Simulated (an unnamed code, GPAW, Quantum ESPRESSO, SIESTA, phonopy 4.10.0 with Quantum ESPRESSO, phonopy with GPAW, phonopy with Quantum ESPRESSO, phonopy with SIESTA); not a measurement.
**MgS (F-43m): bases and programs for finite displacements**

Aim: the phonons of MgS (F-43m) from the forces of several programs and bases.

Method: DFT LDA, scalar-relativistic, plane waves, PseudoDojo norm-conserving pseudopotentials (first level), in Quantum ESPRESSO 7.5.

## (1) Set-up

It takes space group F-43m (No. 216, cubic). Conventional cell: a = 5.666 Å, b = 5.666 Å, c = 5.666 Å, α = 90.00°, β = 90.00°, γ = 90.00°. Nearest to Mg lie 4 S at 2.45 Å. S has 4 Mg at 2.45 Å nearest. Farther neighbours and most contacts between anions are not listed.

## (2) A probe with smearing

A cheap run with smearing and empty bands tells whether the crystal has a gap, which sets the smearing width and the k meshes later on.

This step: DFT LDA, scalar-relativistic, plane waves, PAW; PAW set soft_1 (unnamed code).

The input, input.yaml:

```yaml
crystal:
  lattice:
    - [-2.83312005, 0.0, 2.83312005]
    - [0.0, 2.83312005, 2.83312005]
    - [-2.83312005, 2.83312005, 0.0]
  atoms:
    - { symbol: Mg, position: [0.0, 0.0, 0.0] }
    - { symbol: S, position: [0.75, 0.75, 0.75] }
kpoints:
  mp_grid: { grid: [6, 6, 6] }
hamiltonian:
  xc: lda
  pseudopotentials: { kind: paw, paw: { folder: soft_1 }, xc_functional: pbe }
scf:
  occupations: { method: gaussian, width: 0.1 }
output:
  forces: true
  stress: true
  eigenvalues: true
```

On the command line:

```console
dft run input.yaml --threads 4 --pin off --max-ram 9216MiB --backend cpu --events-out ev --progress --plain --runs-dir out
```

Numbers of over 12 decimals in the logs are rounded to 6 here.

Log:

```text
Engine: dft, x86_64-unknown-linux-gnu
Pseudopotentials: kind: paw
Pseudopotential: Mg, paw, valence charge 10, recommended cutoff 420 eV (normal), soft_1/Mg.paw
Pseudopotential: S, paw, valence charge 6, recommended cutoff 420 eV (normal), soft_1/S.paw
Functional definition: SPW92
  exchange = slater_x
  correlation = pw_c
Crystal: 2 atoms, lattice volume = 45.480 Å³
Basis set: ecut = 420 eV, 893 PW (Γ)
Bands: 12, of which v1, the nominal top of the filled ones, is band 8 counted from 1 (7 counted from 0)
Symmetry: 24 space group operations
Space group: F-43m (ITA 216), of the structure as read, at distance tolerance 3.6e-5 Å
k-points: 16 of 216 (time reversal used)
Non-local potential: Mg, projectors of the file, l = 0: 3, l = 1: 2, l = 2: 1
Non-local potential: S, projectors of the file, l = 0: 2, l = 1: 2, l = 2: 1
PAW form: soft (Blöchl's): semilocal exchange-correlation on the pseudo side does not see the compensation charge
[...]
E_ewald      = -914.582147
  E_core_change = 0.303677  (= ΣΔE_core)
  E_smearing   = -0.000000  (= −TS)
  E_closure    = -0.000000  (closes the sum)
  Σ components = -2773.990632   (vs F -2773.990632, Δ=0.00e0)
--- Forces (eV/Å), atoms counted from 1 ---
  atom   1  Mg     0.00000000     0.00000000    -0.00000000
  atom   2  S     -0.00000000    -0.00000000     0.00000000
  max |Σ_I F_I| component: 6.48e-17 eV/Å
--- Stress (GPa, compression-positive) ---
       -2.187215      -0.000000       0.000000
        0.000000      -2.187215       0.000000
        0.000000       0.000000      -2.187215
  P = ⅓ Tr σ = -2.1872 GPa (-21.872 kbar)
--- Band table (eV; the first three rows and the last of 16) ---
  k-point 0: bands = [... 4 lower, -8.3674, 2.8790, 2.8790, 2.8790, 6.0511, 10.6122, 10.6122, 10.6122]
  k-point 1: bands = [... 4 lower, -8.2123, 1.7694, 2.7876, 2.7876, 7.0786, 10.3502, 10.8642, 10.8642]
  k-point 2: bands = [... 4 lower, -7.8653, 0.2958, 2.6221, 2.6221, 7.7580, 10.5996, 10.5996, 10.8116]
  k-point 15: bands = [... 4 lower, -7.4349, 0.3139, 1.2874, 1.5884, 7.6552, 9.5007, 12.0257, 12.0387]
[key lines of the parts left out:]
SCF converged after 7 iterations
Free energy (F): -2773.990632 eV
Fermi energy:    4.466807 eV
```

Elapsed: 1.1 s, on 4 threads of Intel Xeon 6975P-C (Granite Rapids), shared host; peak memory 0.32 GiB.

Worked out from the results:

```yaml
pressure: -2.187 GPa
gap_on_the_k_mesh: 3.172 eV
volume_per_atom: 22.74 Å³
```

A gap of 3.2 eV opens on this mesh, so the crystal is taken as an insulator; the start stands at -2.2 GPa.

## (3) Relaxing the cell, Quantum ESPRESSO LDA

A level has its own equilibrium cell, which is sought here; levels that aren't relaxed below take the first one's cell. Plane waves with PseudoDojo NC potentials: the basis doesn't move with the atoms and converges with the cutoff.

This step: DFT LDA, scalar-relativistic, plane waves, PseudoDojo norm-conserving pseudopotentials (Quantum ESPRESSO 7.5).

The input, relax.py:

```python
import os
import numpy as np
from ase.io import read, write
from ase.calculators.espresso import Espresso, EspressoProfile
from ase.constraints import FixSymmetry
from ase.optimize import BFGS
from ase.filters import FrechetCellFilter

def calculator(label):
    return Espresso(profile=EspressoProfile(command='mpirun -n 4 pw.x -nk 4', pseudo_dir=os.path.abspath('pseudo')), directory=label,
                    pseudopotentials={'Mg': 'Mg.upf', 'S': 'S.upf'}, kpts=(6, 6, 6),
                    input_data=dict(ecutwfc=88.0, ecutrho=352.0, occupations='smearing', smearing='gaussian', degauss=0.002, conv_thr=1e-10,
                                    mixing_beta=0.7, electron_maxstep=200, tprnfor=True, tstress=True))

atoms = read('POSCAR')
atoms.set_constraint(FixSymmetry(atoms, symprec=1e-3))
atoms.calc = calculator('relax')
opt = BFGS(FrechetCellFilter(atoms), trajectory='relax.traj')
if not opt.run(fmax=0.002, steps=80):
    raise RuntimeError('relaxation not converged')
print('cell', atoms.cell.cellpar().round(4), 'volume per atom', round(atoms.get_volume() / len(atoms), 4))
```

The input, POSCAR:

```
Mg S 
 1.0000000000000000
    -2.8331200499999998    0.0000000000000000    2.8331200499999998
     0.0000000000000000    2.8331200499999998    2.8331200499999998
    -2.8331200499999998    2.8331200499999998    0.0000000000000000
 Mg  S  
   1   1
Direct
 -0.0000000000000000  0.0000000000000000 -0.0000000000000000
  0.7500000000000001  0.7500000000000001  0.7499999999999998
```

On the command line:

```console
python relax.py
```

Log:

```text
[clock times left out]
Step          Energy          fmax
BFGS:    0    -1916.841959        0.300659
BFGS:    1    -1916.845501        0.250289
BFGS:    2    -1916.853228        0.010568
BFGS:    3    -1916.853243        0.000342
cell [ 3.9573  3.9573  3.9573 60.     60.     60.    ] volume per atom 21.9107
```

Hardware: 4 MPI ranks.

Step by step:

```csv
step,energy less that of the first step (eV),volume (Å³)
1,0.0000,45.48
2,-0.0035,45.19
3,-0.0113,43.76
4,-0.0113,43.82
```

```csv
"conventional cell, symmetrised",before,after,change
a (Å),5.666,5.596,-1.2 %
b (Å),5.666,5.596,-1.2 %
c (Å),5.666,5.596,-1.2 %
volume (Å³/atom),22.74,21.91,-3.6 %
```

Final coordinates:

```
Mg S
1.0
    -2.79824    0.00000    2.79824
     0.00000    2.79824    2.79824
    -2.79824    2.79824    0.00000
Mg S
1 1
Direct
  0.00000 0.00000 0.00000
  0.75000 0.75000 0.75000
```

Worked out from the results:

* volume per atom: 21.91 Å³

The cutoff is raised for this step, since the stress converges more slowly than the forces and a low one would shrink the cell.

## (4) Displaced cells, Quantum ESPRESSO LDA (own cell)

Moving one atom of a 2×2×2 supercell by 0.02 Å and reading all forces gives a row of force constants; symmetry keeps the number of cells small.

The input, forces.py:

```python
import os
import numpy as np
from ase.io import read, write
from ase.calculators.espresso import Espresso, EspressoProfile
from glob import glob

def calculator(label):
    return Espresso(profile=EspressoProfile(command='mpirun -n 4 pw.x -nk 4', pseudo_dir=os.path.abspath('pseudo')), directory=label,
                    pseudopotentials={'Mg': 'Mg.upf', 'S': 'S.upf'}, kpts=(3, 3, 3),
                    input_data=dict(ecutwfc=76.0, ecutrho=304.0, occupations='smearing', smearing='gaussian', degauss=0.002, conv_thr=1e-10,
                                    mixing_beta=0.7, electron_maxstep=200, tprnfor=True, tstress=False))

forces = []
for name in sorted(glob('POSCAR-*')):
    atoms = read(name, format='vasp')
    atoms.calc = calculator(name.replace('POSCAR', 'disp'))
    forces.append(atoms.get_forces())
    print(name, 'energy', round(atoms.get_potential_energy(), 6), 'eV  largest force', round(float(abs(forces[-1]).max()), 5), 'eV/A', flush=True)
np.save('forces.npy', np.array(forces))
```

The input, POSCAR:

```
Mg S 
 1.0000000000000000
    -2.7982442999999995    0.0000000000000000    2.7982442999999990
     0.0000000000000000    2.7982442999999995    2.7982442999999990
    -2.7982442999999995    2.7982442999999995    0.0000000000000000
 Mg  S  
   1   1
Direct
 -0.0000000000000000  0.0000000000000000 -0.0000000000000000
  0.7500000000000001  0.7500000000000001  0.7499999999999998
```

The input, displace.py:

```python
import phonopy
from phonopy.interface.calculator import read_crystal_structure, write_supercells_with_displacements

cell, info = read_crystal_structure('POSCAR', interface_mode='vasp')
ph = phonopy.Phonopy(cell, supercell_matrix=[2, 2, 2], primitive_matrix='P')
ph.generate_displacements(distance=0.02)
write_supercells_with_displacements('vasp', ph.supercell, ph.supercells_with_displacements)
ph.save('phonopy_disp.yaml')
print(len(ph.supercells_with_displacements), 'displaced supercells of', len(ph.supercell), 'atoms')
```

On the command line:

```console
python displace.py
python forces.py
```

Log:

```text
POSCAR-001 energy -15334.776049 eV  largest force 0.10207 eV/A
POSCAR-002 energy -15334.775962 eV  largest force 0.10827 eV/A
```

The largest force components lie between 0.10 and 0.11 eV/Å.

## (5) From forces to phonons, Quantum ESPRESSO LDA (own cell)

Forces over shifts give the constants, symmetry fills in the rest, and the drift of the forces is removed so that the acoustic modes vanish at Γ. Only wavevectors that fit the supercell are exact.

The input, phonons.py:

```python
import numpy as np
import phonopy

ph = phonopy.load('phonopy_disp.yaml', produce_fc=False, is_nac=False)
f = np.load('forces.npy')
ph.forces = f - f.mean(axis=1, keepdims=True)
ph.produce_force_constants()
ph.symmetrize_force_constants()
ph.run_mesh([2, 2, 2], is_gamma_center=True)
for q, w, x in zip(ph.mesh.qpoints, ph.mesh.weights, ph.mesh.frequencies):
    print('q', np.round(q, 4), 'weight', w, 'THz', np.round(x, 3))
ph.run_mesh([15, 15, 15], is_gamma_center=True)
ph.run_thermal_properties(temperatures=[100, 300], cutoff_frequency=0.05)
for t, F, S, C in zip(*ph.thermal_properties.thermal_properties):
    print(f'T {t:.0f} K  F {F:.3f} kJ/mol  S {S:.3f} J/K/mol  Cv {C:.3f} J/K/mol')
```

On the command line:

```console
python phonons.py
```

Log:

```text
q [0. 0. 0.] weight 1 THz [ 0.     0.     0.    10.294 10.294 10.294]
q [-0.5  0.   0. ] weight 4 THz [ 2.36   2.36   8.208 10.227 10.227 10.391]
q [-0.5 -0.5  0. ] weight 3 THz [ 3.543  3.543  8.578 10.178 10.178 10.395]
T 100 K  F 8.342 kJ/mol  S 14.395 J/K/mol  Cv 21.407 J/K/mol
T 300 K  F 1.470 kJ/mol  S 51.679 J/K/mol  Cv 43.676 J/K/mol
```

Worked out from the results:

- share of modes beyond 3i cm⁻¹ on the dense interpolated mesh: 0
- mean frequency: 247.1 cm⁻¹
- Debye temperature (second moment): 501 K
- logarithmic mean frequency: 214.8 cm⁻¹
- lowest frequency on the path: 0 cm⁻¹
- highest optical zone-centre mode (no LO-TO term): 343.4 cm⁻¹
- lowest optical zone-centre mode: 343.4 cm⁻¹
- lowest mode on the q mesh (acoustic ones at the zone centre apart): 78.74 cm⁻¹
- zero-point energy per atom: 45.96 meV
- heat capacity at 300 K: 21.84 J/(mol atoms K)
- vibrational entropy at 300 K: 25.86 J/(mol atoms K)

No LO-TO term; unit eigenvectors of the mass-weighted matrix. Modes at Γ, with each element's share of the kinetic energy:

```csv
mode,frequency (cm⁻¹),symmetry,Mg %,S %
1,0.0,T2,43,57
2,0.0,T2,43,57
3,0.0,T2,43,57
4,343.4,T2,57,43
5,343.4,T2,57,43
6,343.4,T2,57,43
```

Displacements in mode 5 (343.4 cm⁻¹), the largest set to 1:
```
Mg1  0.00 -0.28  1.00
S2   0.00  0.21 -0.76
```

Frequencies (cm⁻¹) at each irreducible wavevector; negative means imaginary. Frequencies by wavevector:

```csv
q (fractions),star,mode 1,mode 2,mode 3,mode 4,mode 5,mode 6
0 0 0,1,0,0,0,343.4,343.4,343.4
-0.5 0 0,4,78.74,78.74,273.8,341.1,341.1,346.6
-0.5 -0.5 0,3,118.2,118.2,286.1,339.5,339.5,346.7
```

Phonopy, no LO-TO term. The phonon branches at the labelled points (cm⁻¹):

```csv
point,branch 1,branch 2,branch 3,branch 4,branch 5,branch 6
Γ,0,0,0,343,343,343
halfway,84,84,190,342,342,353
X,118,118,286,340,340,347
halfway,115,138,281,328,340,355
U,107,171,270,315,340,363
jump to K,107,171,270,315,340,363
halfway,58,115,195,341,343,352
Γ,0,0,0,343,343,343
halfway,55,55,182,342,342,352
L,79,79,274,341,341,347
halfway,98,150,264,321,341,361
W,140,162,270,306,346,362
halfway,129,140,278,320,343,357
X,118,118,286,340,340,347
```

The phonon branches as a text plot (rows in cm⁻¹):

```
    357 |     ******  ************         *****   *************
    342 |********************************************************
    327 |              **    **                     ***       **
    312 |                ****                          *******
    296 |
    281 |           *****                        *           ****
    266 |          *     ***                    * ***********
    251 |         *         **                 *
    236 |        *            *
    220 |       *              *              *
    205 |                                    *
    190 |      *                *
    175 |                 ****   *          *           *
    160 |     *          *    *            *           * ****
    144 |               *         *                   *   ** *
    129 |    *        **       *          *          *   *  ****
    114 |         ********      *  *                   **      **
     99 |   *   **        ***    *       *         ****
     84 |      *             **     *            ****
     68 |  *  *                *  *     *    ****
     53 |   **                  ** *       **
     38 | **                      * ***   *
     23 | *                        **** **
      8 |*                           ***
         Γ           X  U|K            Γ         L        W     X
```

The phonon density of states has structure finer than the step of the table below, so its rows give means over 20 cm⁻¹, whole bins alone (the curve runs from -10 to 386 cm⁻¹). Peaks (cm⁻¹: height): Mg 104.5: 0.0123, 340.8: 0.0936, 353.3: 0.0423; S 104.5: 0.0146, 263.7: 0.0235, 340.8: 0.0772.

Phonopy on the run's constants, 17x17x17 mesh, Gaussian sigma 2.8 cm-1. Table of phonon density of states by wavenumber; means over each step; values in 1/cm⁻¹/cell:

```csv
wavenumber (cm⁻¹),Mg,S
0,1.9e-5,2.4e-5
20,3.5e-4,4.6e-4
40,0.00143,0.00187
60,0.00357,0.00456
80,0.00881,0.0109
100,0.0106,0.0126
120,0.00917,0.0107
140,0.00552,0.00706
160,0.00552,0.00781
180,0.00203,0.00311
200,0.00118,0.00211
220,0.00169,0.00335
240,0.00266,0.00641
260,0.00422,0.0170
280,4.4e-4,0.00478
300,0.00130,1.6e-4
320,0.0152,0.00457
340,0.0483,0.0368
360,0.0277,0.0155
```

Harmonic thermodynamic functions per atom, summed by phonopy over a mesh off the zone centre; melting is ignored. Thermodynamic functions:

```csv
T (K),F_vib (meV/atom),S (J/mol-atom/K),C_V (J/mol-atom/K)
0,45.96,0,0
50,45.62,2.203,4.426
100,43.22,7.209,10.71
200,30.26,17.55,18.83
300,7.58,25.86,21.84
400,-22.7,32.34,23.11
500,-59.01,37.57,23.74
600,-100.3,41.93,24.1
700,-145.7,45.66,24.32
800,-194.8,48.92,24.46
900,-247,51.81,24.56
1000,-302.1,54.4,24.63
```

The lowest mode on the 2×2×2 mesh, acoustic ones at Γ apart, lies at 79 cm⁻¹.

## (6) Relaxing the cell, GPAW LDA

A level has its own equilibrium cell, which is sought here; levels that aren't relaxed below take the first one's cell. Plane waves don't move with the atoms and converge with the cutoff; the PAW setups add fixed atomic parts.

This step: DFT LDA, scalar-relativistic, plane waves, GPAW PAW setups (GPAW 26.7.0).

The input, relax.py:

```python
import os
import numpy as np
from ase.io import read, write
from gpaw import GPAW, PW, FermiDirac
from ase.constraints import FixSymmetry
from ase.optimize import BFGS
from ase.filters import FrechetCellFilter

def calculator(label):
    return GPAW(mode=PW(850), xc='LDA', kpts={'size': (6, 6, 6), 'gamma': True}, occupations=FermiDirac(0.01),
                convergence={'forces': 1e-4, 'density': 1e-7}, maxiter=200, txt=label + '.txt')

atoms = read('POSCAR')
atoms.set_constraint(FixSymmetry(atoms, symprec=1e-3))
atoms.calc = calculator('relax')
opt = BFGS(FrechetCellFilter(atoms), trajectory='relax.traj')
if not opt.run(fmax=0.002, steps=80):
    raise RuntimeError('relaxation not converged')
print('cell', atoms.cell.cellpar().round(4), 'volume per atom', round(atoms.get_volume() / len(atoms), 4))
```

POSCAR is that of step 4.

On the command line:

```console
mpirun -n 4 gpaw python relax.py
```

Log:

```text
[clock times left out]
Step          Energy          fmax
BFGS:    0       -9.456455        0.010124
BFGS:    1       -9.456449        0.008313
BFGS:    2       -9.456455        0.000062
cell [ 3.9557  3.9557  3.9557 60.     60.     60.    ] volume per atom 21.8842
cell [ 3.9557  3.9557  3.9557 60.     60.     60.    ] volume per atom 21.8842
cell [ 3.9557  3.9557  3.9557 60.     60.     60.    ] volume per atom 21.8842
cell [ 3.9557  3.9557  3.9557 60.     60.     60.    ] volume per atom 21.8842
```

Little changed from the start: no atom moved by 0.005 Å and no cell edge by 0.1 %.

Worked out from the results:

| Quantity | Value |
| --- | --- |
| volume per atom | 21.88 Å³ |

Its volume is 0.1 % below that of the first level. The cutoff is raised for this step, since the stress converges more slowly than the forces and a low one would shrink the cell.

## (7) Forces on displaced supercells, GPAW LDA (own cell)

The input, forces.py:

```python
import os
import numpy as np
from ase.io import read, write
from gpaw import GPAW, PW, FermiDirac
from glob import glob
from ase.parallel import parprint, world

def calculator(label):
    return GPAW(mode=PW(650), xc='LDA', kpts={'size': (3, 3, 3), 'gamma': True}, occupations=FermiDirac(0.01),
                convergence={'forces': 1e-4, 'density': 1e-7}, maxiter=200, txt=label + '.txt')

forces = []
for name in sorted(glob('POSCAR-*')):
    atoms = read(name, format='vasp')
    atoms.calc = calculator(name.replace('POSCAR', 'disp'))
    forces.append(atoms.get_forces())
    parprint(name, 'energy', round(atoms.get_potential_energy(), 6), 'eV  largest force', round(float(abs(forces[-1]).max()), 5), 'eV/A', flush=True)
if world.rank == 0:
    np.save('forces.npy', np.array(forces))
```

The input, POSCAR:

```
Mg S 
 1.0000000000000000
    -2.7971131999999996    0.0000000000000000    2.7971131999999992
     0.0000000000000000    2.7971131999999996    2.7971131999999996
    -2.7971131999999996    2.7971131999999996    0.0000000000000000
 Mg  S  
   1   1
Direct
 -0.0000000000000000  0.0000000000000000 -0.0000000000000000
  0.7499999999999998  0.7499999999999998  0.7500000000000001
```

displace.py is that of step 4.

On the command line:

```console
python displace.py
mpirun -n 4 gpaw python forces.py
```

Log:

```text
POSCAR-001 energy -75.619909 eV  largest force 0.10208 eV/A
POSCAR-002 energy -75.619821 eV  largest force 0.1083 eV/A
```

Numbers from this step:

```yaml
net_force_left_over_by_displaced_cell: 0, 0 eV/Å
```

The largest force components lie between 0.10 and 0.11 eV/Å. The forces are taken at 650 eV, well under the cutoff of the relaxation, so they carry a larger basis error.

(Continued in part 2 of 3.)

[Host names and launcher messages were left out of these logs when they were recorded.]

[Logs are printed without paths, hosts, clocks, repeated set-up lines and the standing remarks that a program may print on its own settings, such as how far it seeks lower states.]

[Hosts, paths, dates, database ids (printed as entryN), source tags and the programs' standing remarks are cut or masked in the printed files.]
